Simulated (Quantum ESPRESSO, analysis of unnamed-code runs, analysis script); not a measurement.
# ZnO (P6_3mc):Na_Zn, transition levels from a 72-atom cell (Quantum ESPRESSO)

Aim: transition levels and formation energies of Na_Zn in ZnO (P6_3mc), from a cell of 72 host atoms with 1 Zn taken out and 1 Na put in.

Program: Quantum ESPRESSO 7.5. Level of theory: Quantum ESPRESSO plane-wave DFT, PBEsol, GBRV 1.5 PBEsol potentials. Results are calculated unless marked as measured.

## (1) Set-up

The cell holds 72 atoms: 35 Zn, 36 O and 1 Na. Its edges and angles: a = 9.709 Å, b = 9.709 Å, c = 10.443 Å, α = 90.0°, β = 90.0°, γ = 120.0°. It derives from ZnO (space group P6_3mc). Nearest the centre at fractional (0.444, 0.556, 0.500): Na38 at 0.00 Å, O43 at 1.97 Å, O11 at 1.97 Å, O35 at 1.97 Å, O40 at 1.98 Å, Zn41 at 3.21 Å, Zn45 at 3.21 Å, Zn9 at 3.21 Å.

Coordinates:

```xyz
72
Lattice="9.7087 0.0000 0.0000 -4.8543 8.4079 0.0000 0.0000 0.0000 10.4431" Properties=species:S:1:pos:R:3 pbc="T T T"
Zn    1.6181    0.9342    2.6139
Zn    0.0000    1.8684    0.0031
O     1.6181    0.9342    4.5934
O     0.0000    1.8684    1.9827
Zn    1.6181    0.9342    7.8354
Zn    0.0000    1.8684    5.2247
O     1.6181    0.9342    9.8150
O     0.0000    1.8684    7.2042
Zn    0.0000    3.7369    2.6139
Zn   -1.6181    4.6711    0.0031
O     0.0000    3.7369    4.5934
O    -1.6181    4.6711    1.9827
Zn    0.0000    3.7369    7.8354
Zn   -1.6181    4.6711    5.2247
O     0.0000    3.7369    9.8150
O    -1.6181    4.6711    7.2042
Zn   -1.6181    6.5395    2.6139
Zn   -3.2362    7.4737    0.0031
O    -1.6181    6.5395    4.5934
O    -3.2362    7.4737    1.9827
Zn   -1.6181    6.5395    7.8354
Zn   -3.2362    7.4737    5.2247
O    -1.6181    6.5395    9.8150
O    -3.2362    7.4737    7.2042
Zn    4.8543    0.9342    2.6139
Zn    3.2362    1.8684    0.0031
O     4.8543    0.9342    4.5934
O     3.2362    1.8684    1.9827
Zn    4.8543    0.9342    7.8354
Zn    3.2362    1.8684    5.2247
O     4.8543    0.9342    9.8150
O     3.2362    1.8684    7.2042
Zn    3.2362    3.7369    2.6139
Zn    1.6181    4.6711    0.0031
O     3.2362    3.7369    4.5934
O     1.6181    4.6711    1.9827
Zn    3.2362    3.7369    7.8354
Na    1.6181    4.6711    5.2247
O     3.2362    3.7369    9.8150
O     1.6181    4.6711    7.2042
Zn    1.6181    6.5395    2.6139
Zn    0.0000    7.4737    0.0031
O     1.6181    6.5395    4.5934
O     0.0000    7.4737    1.9827
Zn    1.6181    6.5395    7.8354
Zn    0.0000    7.4737    5.2247
O     1.6181    6.5395    9.8150
O     0.0000    7.4737    7.2042
Zn    8.0905    0.9342    2.6139
Zn    6.4724    1.8684    0.0031
O     8.0905    0.9342    4.5934
O     6.4724    1.8684    1.9827
Zn    8.0905    0.9342    7.8354
Zn    6.4724    1.8684    5.2247
O     8.0905    0.9342    9.8150
O     6.4724    1.8684    7.2042
Zn    6.4724    3.7369    2.6139
Zn    4.8543    4.6711    0.0031
O     6.4724    3.7369    4.5934
O     4.8543    4.6711    1.9827
Zn    6.4724    3.7369    7.8354
Zn    4.8543    4.6711    5.2247
O     6.4724    3.7369    9.8150
O     4.8543    4.6711    7.2042
Zn    4.8543    6.5395    2.6139
Zn    3.2362    7.4737    0.0031
O     4.8543    6.5395    4.5934
O     3.2362    7.4737    1.9827
Zn    4.8543    6.5395    7.8354
Zn    3.2362    7.4737    5.2247
O     4.8543    6.5395    9.8150
O     3.2362    7.4737    7.2042
```

The host's dielectric constants go in as inputs: (6.13, 6.13, 5.77) along x, y and z for the electrons alone, (11.05, 11.05, 11.43) along x, y and z with the ions, from a response run on this crystal (DFPT, PBEsol, ph.x of Quantum ESPRESSO) at that run's own cell.

The cell's shortest repeat is 9.7 Å.

## (2) Quantum ESPRESSO: the charge states

Each charge needs its own total energy at its own relaxed structure. These runs start from structures relaxed at a lower cutoff in the same cell. A uniform background keeps charged cells neutral.

Method: Quantum ESPRESSO plane-wave DFT, PBEsol, GBRV 1.5 PBEsol potentials. One state in full; the table below says how the others differ.

Contents of pw.in:

```
&CONTROL
  calculation = 'relax'
  prefix = 'pwscf'
  outdir = './tmp'
  pseudo_dir = './pseudo'
  tprnfor = .true.
  disk_io = 'low'
  nstep = 70
  forc_conv_thr = 0.00097
  etot_conv_thr = 0.0001
/
&SYSTEM
  ibrav = 0
  nat = 72
  ntyp = 3
  ecutwfc = 40
  ecutrho = 324
  nbnd = 467
  occupations = 'fixed'
  tot_charge = -1
  nosym = .true.
/
&ELECTRONS
  conv_thr = 7d-08
  electron_maxstep = 100
  mixing_beta = 0.5
/
&IONS
  ion_dynamics = 'bfgs'
/
ATOMIC_SPECIES
Zn    65.3800 zn_pbesol_v1.uspp.F.UPF
O     15.9990 o_pbesol_v1.2.uspp.F.UPF
Na    22.9898 na_pbesol_v1.5.uspp.F.UPF
CELL_PARAMETERS angstrom
   9.7086586227    0.0000000000    0.0000000000
  -4.8543293115    8.4079449831    0.0000000000
   0.0000000000    0.0000000000   10.4430561524
ATOMIC_POSITIONS crystal
Zn     0.2227233034    0.1114298630    0.2514878029
Zn     0.1104990323    0.2214559329    0.0003022820
[... 6 atom lines left out ...]
Zn     0.2217867365    0.4437507969    0.2495783317
[... 1 atom line left out ...]
O      0.2009903019    0.4338197926    0.4329042137
[... 1 atom line left out ...]
Zn     0.2222458165    0.4450411980    0.7516490343
[... 19 atom lines left out ...]
Zn     0.5564668393    0.4436750564    0.2495480587
[... 1 atom line left out ...]
O      0.5663836660    0.4333305350    0.4329970676
[... 1 atom line left out ...]
Zn     0.5557286833    0.4446294635    0.7517810578
Na     0.4448959317    0.5552949197    0.5004995410
[... 1 atom line left out ...]
O      0.4446616252    0.5558760165    0.7106529990
Zn     0.5566915989    0.7790040218    0.2497496651
[... 1 atom line left out ...]
O      0.5661358078    0.7992159812    0.4331569350
[... 1 atom line left out ...]
Zn     0.5558932466    0.7783692649    0.7517275021
Zn     0.4442826141    0.8882644291    0.4996133862
[... 25 atom lines left out ...]
O      0.7788192882    0.8895948996    0.6911588270
K_POINTS crystal
1
0.25 0.25 0.25 1.0
```

Contents of pp_potential.in:

```
&INPUTPP
  prefix = 'pwscf'
  outdir = './tmp'
  filplot = 'potential.dat'
  plot_num = 11
/
&PLOT
  nfile = 1
  filepp(1) = 'potential.dat'
  iflag = 3
  output_format = 6
  fileout = 'potential.cube'
/
```

The run is started by

```console
OMP_NUM_THREADS=1 mpirun -n 4 pw.x -in pw.in > pw.out
OMP_NUM_THREADS=1 mpirun -n 4 pp.x -in pp_potential.in > pp_potential.out
```

The log of the run:

```text
[shortened: banners, details of potentials and solvers, and blank lines are left out]
     one sub-group per band group will be used
     scalapack distributed-memory algorithm (size of sub-group:  2*  2 procs)
     bravais-lattice index     =            0
     lattice parameter (alat)  =      18.3467  a.u.
     unit-cell volume          =    5752.7209 (a.u.)^3
     number of atoms/cell      =           72
     number of atomic types    =            3
     number of electrons       =       926.00
     number of Kohn-Sham states=          467
     kinetic-energy cutoff     =      40.0000  Ry
     charge density cutoff     =     324.0000  Ry
     scf convergence threshold =      7.0E-08
     mixing beta               =       0.5000
     number of iterations used =            8  plain     mixing
     energy convergence thresh.=      1.0E-04
     force convergence thresh. =      9.7E-04
     Exchange-correlation= SLA  PW   PSX  PSC
                           (   1   4  10   8   0   0   0)
     nstep                     =           70
     crystal axes: (cart. coord. in units of alat)
               a(1) = (   1.000000   0.000000   0.000000 )
               a(2) = (  -0.500000   0.866025   0.000000 )
               a(3) = (   0.000000   0.000000   1.075644 )
     PseudoPot. # 1 for Zn read from file:
     zn_pbesol_v1.uspp.F.UPF
     Pseudo is Ultrasoft, Zval = 20.0
[...]
PseudoPot. # 2 for O  read from file:
     o_pbesol_v1.2.uspp.F.UPF
     Pseudo is Ultrasoft + core correction, Zval =  6.0
[...]
PseudoPot. # 3 for Na read from file:
     na_pbesol_v1.5.uspp.F.UPF
     Pseudo is Ultrasoft, Zval =  9.0
[...]
total energy              =  -17400.52790240 Ry
     estimated scf accuracy    <       0.00000024 Ry
     iteration # 12     ecut=    40.00 Ry     beta= 0.50
[...]
k = 0.2500 0.4330 0.2324 ( 24573 PWs)   bands (ev):
[...]
highest occupied, lowest unoccupied level (ev):     8.5077   10.7974
!    total energy              =  -17400.52790246 Ry
     estimated scf accuracy    <          9.9E-09 Ry
[...]
convergence has been achieved in  12 iterations
     Forces acting on atoms (cartesian axes, Ry/au):
     atom    1 type  1   force =     0.00005511   -0.00036865    0.00001583
[...]
Total force =     0.007951     Total SCF correction =     0.000406
[...]
number of scf cycles    =   1
     number of bfgs steps    =   0
     energy             new  =  -17400.5279024576 Ry
     new trust radius        =       0.0020757498 bohr
[...]
ATOMIC_POSITIONS (crystal)
Zn               0.2227147061        0.1114066613        0.2514886050
[...]
Self-consistent Calculation
[...]
k = 0.2500 0.4330 0.2324 ( 24573 PWs)   bands (ev):
[...]
highest occupied, lowest unoccupied level (ev):     8.5110   10.7965
!    total energy              =  -17400.52799394 Ry
[...]
convergence has been achieved in   7 iterations
     Forces acting on atoms (cartesian axes, Ry/au):
     atom    1 type  1   force =     0.00008290    0.00001579    0.00012282
[...]
Total force =     0.003888     Total SCF correction =     0.000029
[...]
bfgs converged in   3 scf cycles and   2 bfgs steps
[...]
End of BFGS Geometry Optimization
     Final energy             =  -17400.5279939387 Ry
[...]
ATOMIC_POSITIONS (crystal)
Zn               0.2227105271        0.1113901931        0.2514952421
[...]
JOB DONE.
```

The job ended after 14 min (4 MPI ranks of Arm Neoverse V1, shared host; peak memory 3.5 GiB; 58 min of CPU time).

The runs, on 4 MPI ranks of Arm Neoverse V1, shared host:

| charge | moment held (μB) | k-points | occupations | outcome | force calls | largest force component (eV/Å) | time |
| --- | --- | --- | --- | --- | --- | --- | --- |
| −1 | no spin | one point at (¼, ¼, ¼) | fixed | converged | 3 | 0.020 | 14 min |
| 0 | 1 | one point at (¼, ¼, ¼) | fixed | converged | 3 | 0.025 | 32 min |

## (3) Corrections and levels

A charged cell interacts with its periodic copies and the background. The energy of a point charge, screened by the host's static dielectric constant, removes the leading part. The potential at far atoms (Gaussian weight of 0.7 Å), less the host's and less the model's, gives a shift, which enters times the charge.

The host is the defect-free supercell at the same k-points; band edges come from the unit cell, dense mesh. Chemical potentials: Na (bcc), O (O2 molecule) and Zn (hcp), in the same program.

Quantum ESPRESSO, by state, in eV:

| charge | moment (μB) | energy over the host, electrons at the valence top | point-charge term | shift at far sites | its spread | correction |
| --- | --- | --- | --- | --- | --- | --- |
| −1 | 0 | 4982.06 | 0.193 | -0.149 | 0.032 | 0.343 |
| 0 | 1 | 4982.34 | 0.000 | -0.203 | 0.026 | 0.000 |

Potentials at atomic sites for charge −1, some of the atoms:

| atom | distance from the model charge, at the starting site (Å) | potential less the host's (eV) | point-charge model (eV) |
| --- | --- | --- | --- |
| O11 | 2.164 | 1.239 | 0.223 |
| Zn41 | 3.221 | -0.023 | 0.042 |
| Zn46 | 3.232 | -0.053 | 0.052 |
| Zn70 | 3.237 | -0.056 | 0.051 |
| O19 | 3.801 | -0.161 | 0.006 |
| O72 | 3.806 | -0.188 | -0.004 |
| Zn5 | 4.553 | -0.259 | -0.046 |
| O68 | 4.604 | -0.156 | -0.052 |
| O51 | 4.984 | -0.141 | -0.024 |
| Zn49 | 5.579 | -0.178 | -0.061 |
| Zn29 | 5.587 | -0.258 | -0.061 |
| O71 | 5.921 | -0.256 | -0.088 |
| Zn2 | 6.147 | -0.243 | -0.085 |
| O52 | 6.472 | -0.177 | -0.081 |
| Zn50 | 7.653 | -0.268 | -0.101 |

Levels between the charges obtained, the lowest state of each, in eV from the valence top:

| level | corrected | uncorrected |
| --- | --- | --- |
| (0/−1) | 0.062 | -0.281 |

Limit set by the element alone; other compounds of these elements are not counted. Chemical potentials from the elements' reference states: O 0.00 eV, Zn -2.95 eV, Na 0.00 eV. Formation energies (O-rich), with the Fermi level at the valence top and at the conduction bottom (gap 0.72 eV):

| charge | at valence top (eV) | at conduction bottom (eV) | correction included (eV) |
| --- | --- | --- | --- |
| 0 | -1.33 | -1.33 | 0.00 |
| −1 | -1.27 | -1.99 | 0.34 |

Fermi level (eV), lowest formation energy (eV) and a bar from the least value:
```
     0.00      -1.33 ##############################
     0.06      -1.34 ##############################
     0.13      -1.40 ###########################
     0.19      -1.47 ########################
     0.26      -1.53 #####################
     0.32      -1.60 ##################
     0.39      -1.66 ###############
     0.46      -1.73 ############
     0.52      -1.79 #########
     0.59      -1.86 ######
     0.65      -1.92 ###
     0.72      -1.99
```

Limit set by the element alone; other compounds of these elements are not counted. Chemical potentials from the elements' reference states: Zn 0.00 eV, O -2.95 eV, Na 0.00 eV. Formation energy by charge state (Zn-rich; gap 0.72 eV):

| charge | at valence top (eV) | at conduction bottom (eV) | correction included (eV) |
| --- | --- | --- | --- |
| 0 | 1.62 | 1.62 | 0.00 |
| −1 | 1.68 | 0.96 | 0.34 |

(Fermi level (eV), lowest formation energy (eV)): (0.00, 1.62), (0.06, 1.61), (0.13, 1.55), (0.19, 1.48), (0.26, 1.42), (0.32, 1.35), (0.39, 1.29), (0.46, 1.22), (0.52, 1.16), (0.59, 1.09), (0.65, 1.03), (0.72, 0.96)

## (4) Results

- gap of the host: 0.72 eV
- formation energy at charge minus 1, Fermi level at the valence top, the exchanged atoms from their elements: 1.68 eV

With Quantum ESPRESSO, Na_Zn has (0/−1) at 0.06 eV from the valence top, in doubt (see the remarks), in a gap of 0.72 eV (charges −1 to 0 were run). The largest correction, 0.343 eV at charge −1, is 0.193 eV from the point charge and 0.149 eV from the shift. (0/−1) stands at 0.06 eV corrected and at -0.08 eV with the shift of the neutral cell alone; the second value is within 0.14 eV of a band edge or past it. The correction assumes a bound carrier. (0/−1) lies within 0.14 eV of a band edge, inside the error of the method. At charge 0 the farther half of the atoms holds 40 % of the site moments, so the unpaired carrier is spread over the cell. At charge 0 the lowest empty level stands within 0.1 eV of the host's valence top or under it, so that hole isn't clearly bound. Under O-rich conditions the lowest formation energy of the charges run is negative for Fermi levels from 0.00 to 0.72 eV. The foreign element is taken from its own standard phase; compounds that it forms with the host's elements would lower its chemical potential, for oxides and fluorides by several eV, and raise these energies as much. Where the chemical potentials rest on the O2 molecule, as in the limit rich in that element, it is taken at 0 K, with no correction of the binding and no zero-point energy. Keep in mind: one k-point off the zone centre stands for the whole zone; the host was not tested for a distortion of lower energy; PBEsol makes the gap too small and tends to spread out bound carriers.

[Logs are printed without paths, hosts, clocks, repeated set-up lines and the standing remarks that a program may print on its own settings, such as how far it seeks lower states.]

[Hosts, paths, dates, database ids (printed as entryN), source tags and the programs' standing remarks are cut or masked in the printed files.]

[Where a table of states has a column of steps, it counts the stored structures, which are thinned; the runs took as many ionic steps or more.]

[For some hosts the program warned that the k-mesh of the response run may be too coarse for force constants and the static dielectric constant; such warnings are not shown here.]
